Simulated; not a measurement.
## Random rock-salt alloy of YSe and YTe (64 atoms): cheaper and dearer calculations compared

Aim: see how far forces, energy and pressure of random rock-salt alloy of YSe and YTe (64 atoms) move when the settings change, and what each change costs. A setting counts as converged where the r.m.s. difference of forces stays under 1 % of the r.m.s. force.

Calculated with an electronic-structure code; Kohn-Sham DFT, PBE, PAW (set soft_2, large core), plane waves.

Report form: the programs' logs are mostly left out.

### 1. Set-up

The cell holds 64 atoms: 32 Y, 27 Te and 5 Se. Cell: a = 12.042 Å, b = 12.042 Å, c = 12.042 Å, α = 90.0°, β = 90.0°, γ = 90.0°. It derives from YSe (rock-salt) and YTe, repeated 2×2×2. Rock-salt YSe, 2 x 2 x 2 conventional cells, 27 of 32 Se sites given to Te at random (x = 0.844), lattice by Vegard's rule (a = 6.021 Å); every coordinate displaced by a Gaussian of 0.07 Å.

Coordinates:

```xyz
64
Lattice="12.0422 0.0000 0.0000 0.0000 12.0422 0.0000 0.0000 0.0000 12.0422" Properties=species:S:1:pos:R:3 pbc="T T T"
Y     0.0782    0.0577    0.1074
Te    3.1441    0.0225   11.9336
Y     0.0494    2.9695    3.0055
Se    3.0474    3.0997    3.1487
Y     3.0751    0.0507    2.9223
Te    0.0372    0.0446    2.9914
Y     2.8530    3.0749   12.0172
Te   11.9665    2.9768    0.0149
Y     0.0309   12.0009    5.9145
Te    3.0833   12.0116    6.1113
Y    12.0375    2.9324    9.0017
Te    2.9984    3.0557    9.1032
Y     3.0463    0.0473    9.0957
Te   11.9884   12.0346    9.0174
Y     3.0217    3.0786    6.0418
Te    0.0399    3.0292    6.0617
Y    11.9854    6.0788   11.9955
Te    2.8960    5.9399   12.0388
Y    11.9541    8.9534    3.0606
Te    2.9449    9.0432    3.0127
Y     3.0779    6.0853    3.1077
Te   12.0115    5.9226    2.9841
Y     2.9977    9.0821   11.9469
Se   12.0140    9.1047   11.9561
Y    11.9719    6.0747    6.0461
Te    3.0543    6.0728    6.0145
Y     0.1331    8.9654    9.0607
Te    3.0270    9.1175    9.0408
Y     2.9213    6.1155    8.9853
Te    0.0305    6.0614    9.0935
Y     3.1638    9.0462    5.9074
Se   12.0162    9.0438    6.0498
Y     6.1304    0.0173   11.9424
Te    8.8974    0.0855    0.0248
Y     6.0558    3.0083    3.0675
Te    9.0014    2.9511    2.8445
Y     9.0108   12.0377    2.9788
Te    6.0039    0.0612    3.0304
Y     8.9950    3.0413    0.0832
Te    6.0980    3.0357   12.0341
Y     6.0488    0.0660    6.0054
Te    8.9793    0.1002    5.9965
Y     6.0357    3.0362    9.0012
Te    9.0548    3.0918    9.0132
Y     9.1259    0.0126    8.9366
Te    5.9214    0.0322    8.9516
Y     9.0021    2.8361    6.1630
Te    5.9040    2.9476    5.9681
Y     6.0032    6.0136   12.0158
Se    8.9606    6.1062    0.0110
Y     6.0752    9.0184    3.0923
Se    8.9673    9.0192    3.0578
Y     8.9427    5.9338    2.9611
Te    6.0588    5.9372    2.9513
Y     8.9271    9.1545    0.0279
Te    6.0876    9.1574   12.0296
Y     6.0492    6.0985    6.1017
Te    9.0118    5.9899    6.1007
Y     5.8732    9.1387    8.9617
Te    9.0437    9.1247    9.0997
Y     9.0672    6.0788    8.9401
Te    6.1173    6.0681    9.0064
Y     9.1483    9.0621    5.9491
Te    6.0327    9.0247    5.9794
```

Before any run, some limits are plain. The host structure and its lattice constant were typed by rule, without a check against the phase diagram. Only the Γ point is sampled in the main run, in a cell whose shortest periodic width is 12 Å. Spin–orbit coupling is left out, which matters for the levels of the heavy elements.

### 2. Plane-wave single point

The first run fixes the reference, at a cutoff of 420 eV.

input.yaml reads:

```yaml
crystal:
  lattice:
    - [12.0422, 0.0, 0.0]
    - [0.0, 12.0422, 0.0]
    - [0.0, 0.0, 12.0422]
  atoms:
    - { symbol: "Y", position: [0.00649, 0.00479, 0.00892] }
    - { symbol: Te, position: [0.26109, 0.00187, 0.99098] }
    - { symbol: "Y", position: [0.0041, 0.24659, 0.24958] }
    - { symbol: Se, position: [0.25306, 0.2574, 0.26147] }
    [... 54 atom lines left out ...]
    - { symbol: "Y", position: [0.48772, 0.75889, 0.74419] }
    - { symbol: Te, position: [0.751, 0.75773, 0.75565] }
    - { symbol: "Y", position: [0.75295, 0.50479, 0.7424] }
    - { symbol: Te, position: [0.50799, 0.5039, 0.7479] }
    - { symbol: "Y", position: [0.75969, 0.75253, 0.49402] }
    - { symbol: Te, position: [0.50096, 0.74942, 0.49654] }
kpoints:
  mp_grid: { grid: [1, 1, 1] }
hamiltonian:
  xc: pbe
  pseudopotentials: { kind: paw, core: large }
scf:
  occupations: { method: fermi_dirac, width: 0.05 }
output:
  forces: true
  stress: true
  populations: true
  dos:
    method: { smearing: { sigma: 0.15 } }
    de: 0.1
    projected: { site_lists: { Se: [Se], Te: [Te], "Y": ["Y"] } }
  eigenvalues: true
  bader: true
  write_density: true
  write_potential: true
  volumetric_format: npy
  elf: true
```

Launch:

```sh
$ dft run input.yaml --threads 4 --pin off --max-ram 8192MiB --backend cpu --events-out ev --progress --plain --runs-dir out
```

The job ended after 6.1 min (4 threads of Arm Neoverse N1, shared host; peak memory 2 GiB).

The program notes that potentials were chosen by core size.

The run gave:

```
free energy                             : -269645.9462 eV
free energy per atom                    : -4213.2179 eV/atom
SCF cycles                              : 11
pressure                                : 4.586 GPa
r.m.s. force component                  : 0.6027 eV/Å
longest force                           : 2.211 eV/Å
Fermi energy                            : 11.56 eV
levels partly filled by over 2 per cent : 12
spilling of the projection              : 0.004165
```

The r.m.s. force component of 0.60 eV/Å and the pressure of 4.6 GPa set the scale for the differences below.

### 3. Functional r2SCAN (small core, 500 eV)

The meta-GGA r2SCAN uses the kinetic energy density as well as the density and its gradient. Besides, the potentials change from large to small cores and the cutoff goes from 420 to 500 eV.

This step: Kohn-Sham DFT, r2SCAN, PAW (set soft_2), plane waves.

input.yaml, the sections that differ from step 2:

```yaml
hamiltonian:
  xc: r2scan
output:
  forces: true
  stress: true
  populations: intrinsic
  dos:
    method: { smearing: { sigma: 0.15 } }
    de: 0.1
    projected: { site_lists: { Se: [Se], Te: [Te], "Y": ["Y"] } }
  eigenvalues: true
# crystal, kpoints, scf: as in step 2
```

The job ended after 3.2 min (4 threads; peak memory 5.2 GiB).

Keys that differ from the reference: hamiltonian.pseudopotentials.core removed, hamiltonian.pseudopotentials.kind removed and hamiltonian.xc = "r2scan".

Forces differ from the reference by 31 meV/Å r.m.s., 5.2 % of their size.

### 4. Cutoff 250 eV

The basis is cut, and this run measures the price in accuracy. It goes from 420 to 250 eV.

This step: Kohn-Sham DFT, PBE, PAW (set soft_2, large core), plane waves.

input.yaml, the sections that differ from step 3:

```yaml
hamiltonian:
  xc: pbe
  pseudopotentials: { kind: paw, core: large }
output:
  forces: true
  stress: true
  populations: intrinsic
  dos:
    method: { smearing: { sigma: 0.1 } }
    de: 0.1
    projected: { site_lists: { Se: [Se], Te: [Te], "Y": ["Y"] } }
  eigenvalues: true
basis:
  ecutwfc: "250 eV"
# crystal, kpoints, scf: as in step 3
```

Elapsed: 30 s, on 4 threads; peak memory 1.1 GiB; 1.9 min of CPU time.

The program notes that the cutoff lies under the one recommended for these potentials.

Forces differ from the reference by 36 meV/Å r.m.s., 6.0 % of their size, far over a tolerance of 1 %; the energy by +182 meV/atom and the pressure by +0.47 GPa. The setting is coarser than the default on purpose.

### 5. Cutoff 350 eV

A lower cutoff means fewer plane waves; the question is what that does to the forces. It goes from 420 to 350 eV.

Edit input.yaml of step 4 so:

```diff
@@ -17,5 +17,5 @@
   stress: true
-  populations: intrinsic
+  populations: true
   dos:
-    method: { smearing: { sigma: 0.1 } }
+    method: { smearing: { sigma: 0.08 } }
     de: 0.1
@@ -24,2 +24,2 @@
 basis:
-  ecutwfc: "250 eV"
+  ecutwfc: "350 eV"
```

Elapsed: 47 s, on 4 threads; peak memory 1.6 GiB; 3 min of CPU time.

Forces differ from the reference by 0.57 meV/Å r.m.s., 0.096 % of their size, well within a tolerance of 1 %; the energy by +2.5 meV/atom.

### 6. RPW86 exchange with PBE correlation+rVV10

The model changes to rPW86 exchange with PBE correlation+rVV10: the semilocal functional is swapped along with the treatment of dispersion, so the differences belong to both.

This step: Kohn-Sham DFT, rPW86 exchange with PBE correlation+rVV10, PAW (set soft_2, large core), plane waves.

input.yaml, the sections that differ from step 5:

```yaml
hamiltonian:
  xc: { exchange: rpw86, correlation: pbe }
  pseudopotentials: { kind: paw, core: large }
  dispersion: rvv10
output:
  forces: true
  stress: true
  populations: true
  dos:
    method: { smearing: { sigma: 0.1 } }
    de: 0.1
    projected: { site_lists: { Se: [Se], Te: [Te], "Y": ["Y"] } }
  eigenvalues: true
# crystal, kpoints, scf: as in step 5
# basis: removed
```

The job ended after 81 s (4 threads; peak memory 2.5 GiB; 5.2 min of CPU time).

Keys that differ from the reference: hamiltonian.dispersion = "rvv10", hamiltonian.xc removed, hamiltonian.xc.correlation = "pbe" and hamiltonian.xc.exchange = "rpw86".

Forces differ from the reference by 40 meV/Å r.m.s., 6.6 % of their size; the pressure by +1.6 GPa.

### 7. Spin polarised

Spin is switched on, but no starting moments are typed.

This step: Kohn-Sham DFT, PBE, PAW (set soft_2, large core), plane waves.

input.yaml, the sections that differ from step 6:

```yaml
hamiltonian:
  xc: pbe
  pseudopotentials: { kind: paw, core: large }
scf:
  occupations: { method: fermi_dirac, width: 0.05 }
  lower_state_search: "off"
output:
  forces: true
  stress: true
  populations: intrinsic
  dos:
    method: { smearing: { sigma: 0.1 } }
    de: 0.1
    projected: { site_lists: { Se: [Se], Te: [Te], "Y": ["Y"] } }
  eigenvalues: true
magnetization:
  spin_polarized: true
# crystal, kpoints: as in step 6
```

Run time: 94 s. Hardware: 4 threads; peak memory 3.2 GiB.

The program notes that spin was on with no starting moments.

Keys that differ from the reference: magnetization.spin_polarized = true and scf.lower_state_search = "off".

Forces differ from the reference by 0.015 meV/Å r.m.s., 0.0025 % of their size. The run ended on the unpolarised solution; from a start without moments that doesn't show that none is preferred.

The run gave:

```
free energy                             : -269645.9462 eV
free energy per atom                    : -4213.2179 eV/atom
SCF cycles                              : 15
pressure                                : 4.586 GPa
r.m.s. force component                  : 0.6027 eV/Å
longest force                           : 2.211 eV/Å
Fermi energy                            : 11.56 eV
levels partly filled by over 2 per cent : 24
```

Length of the force by element:

```csv
element,coordination,atoms,mean length of the force (eV/Å),spread,least,most
Se,all,5,0.378,0.110,0.168,0.486
Te,all,27,1.07,0.455,0.430,2.21
Y,all,32,0.915,0.414,0.118,1.96
```

Intrinsic-atomic-orbital charges by element:

```csv
element,coordination,atoms,mean charge (e),spread,least,most
Se,all,5,-0.431,0.021,-0.456,-0.398
Te,all,27,-0.0875,0.0393,-0.174,-0.0058
Y,all,32,0.141,0.0737,0.0228,0.320
```

Charge against the make-up of the first shell:

```csv
Te neighbours of Y,atoms,mean charge (e)
3,2,0.306
4,4,0.229
5,16,0.15
6,10,0.059
```

States in the cell by windows of 0.5 eV, zero at the Fermi level; the larger projections on atomic orbitals stand beside the total:

```csv
from (eV),to (eV),total up,total down,Y d,Te p,Se p,Y s
-10,-7.5,0.0,0.0,0.0,0.0,0.0,0.0
-7.5,-7,2.9,2.9,1.3,2.9,0.4,1.1
-7,-6.5,1.2,1.2,0.5,1.3,0.2,0.5
-6.5,-6,11.9,11.9,4.7,12.7,2.2,3.8
-6,-5.5,9.3,9.3,2.5,11.7,2.3,1.5
-5.5,-5,19.7,19.7,7.8,23.4,6.0,1.2
-5,-4.5,29.9,29.9,19.4,32.6,7.0,0.1
-4.5,-4,3.8,3.8,0.2,5.7,1.4,0.0
-4,-3.5,14.2,14.2,3.2,21.5,3.1,0.0
-3.5,-3,0.5,0.5,0.1,0.8,0.1,0.0
-3,-2.5,4.4,4.4,3.8,4.3,0.6,0.0
-2.5,-2,1.3,1.3,2.5,0.1,0.0,0.0
-2,-1.5,5.8,5.8,11.0,0.1,0.0,0.0
-1.5,-1,0.0,0.0,0.1,0.0,0.0,0.0
-1,-0.5,3.0,3.0,5.7,0.0,0.0,0.0
-0.5,0,3.7,3.7,6.5,0.3,0.1,0.0
0,0.5,26.0,26.0,43.9,3.1,0.7,0.9
0.5,1,27.7,27.7,38.0,3.9,0.8,5.3
```

Between -26 and -10 eV lie 256 more states.

The stored curve holds about 479 of the 544 electrons; the rest, give or take the few that broadening carries across the Fermi level, lie in deeper levels below its range.

The levels nearest the highest filled one (over half full), pooled over k-points and spins:

```csv
level less the highest filled one (eV),occupation
-0.581,1
-0.581,1
-0.0098,0.994
-0.0098,0.994
0,0.993
0,0.993
0.263,0.429
0.263,0.429
0.270,0.393
0.270,0.393
0.295,0.285
0.295,0.285
```

### 8. K-mesh 2×2×2

Large cells are often run on few k-points; this run checks whether the reference had enough.

input.yaml, the sections that differ from step 7:

```yaml
kpoints:
  mp_grid: { grid: [2, 2, 2] }
scf:
  occupations: { method: fermi_dirac, width: 0.05 }
output:
  forces: true
  stress: true
  populations: true
  dos:
    method: { smearing: { sigma: 0.1 } }
    de: 0.1
    projected: { site_lists: { Se: [Se], Te: [Te], "Y": ["Y"] } }
  eigenvalues: true
# crystal, hamiltonian: as in step 7
# magnetization: removed
```

It took 10 min on 4 threads; peak memory 6.1 GiB.

The program notes that it cut back its work space to fit the memory limit.

Forces differ from the reference by 104 meV/Å r.m.s., 17 % of their size, far over a tolerance of 1 %; the energy by -39 meV/atom and the pressure by -0.41 GPa. It took 10 min and 10 cycles; the reference's time can't be set against it, since the two runs asked for unlike analyses. This is the tighter run, so the reference isn't converged in this setting (nor is this run shown to be).

### 9. What each setting buys

Each row is set against the plane-wave reference (Kohn-Sham DFT, PBE, PAW (set soft_2, large core), plane waves; r.m.s. force component 0.603 eV/Å). Energies are set beside the reference only for runs with its functional, potentials and electron count. The program adds a Pulay correction for the finite basis to its stress, so pressure follows the cutoff otherwise than in a code without one. Times are for 4 threads of Arm Neoverse N1, shared host. The reference's time includes Bader charges, ELF and grids, which some other runs skip.

```csv
run,"Δ force, r.m.s. (meV/Å)",share of r.m.s. force (%),Δ energy (meV/atom),Δ pressure (GPa),cycles,time,host memory (GiB)
reference,-,-,-,-,11,6.1 min,2.0
"functional r2SCAN (small core, 500 eV)",31.2,5.18,-,0.0056,14,3.2 min,5.2
cutoff 250 eV,36.0,5.97,182,0.467,12,30 s,1.1
cutoff 350 eV,0.575,0.0955,2.52,0.0094,11,47 s,1.6
rPW86 exchange with PBE correlation+rVV10,40.0,6.63,-,1.59,11,81 s,2.5
spin polarised §,0.015,0.0025,0,0,15,94 s,3.2
k-mesh 2×2×2,104,17.3,-39.4,-0.407,10,10 min,6.1
```

§ No starting moments were typed, so this run doesn't test for magnetism.

(Continued in part 2 of 2.)

[Logs are printed without paths, hosts, clocks, repeated set-up lines and the standing remarks that a program may print on its own settings, such as how far it seeks lower states.]

[Hosts, paths, dates, database ids (printed as entryN), source tags and the programs' standing remarks are cut or masked in the printed files.]
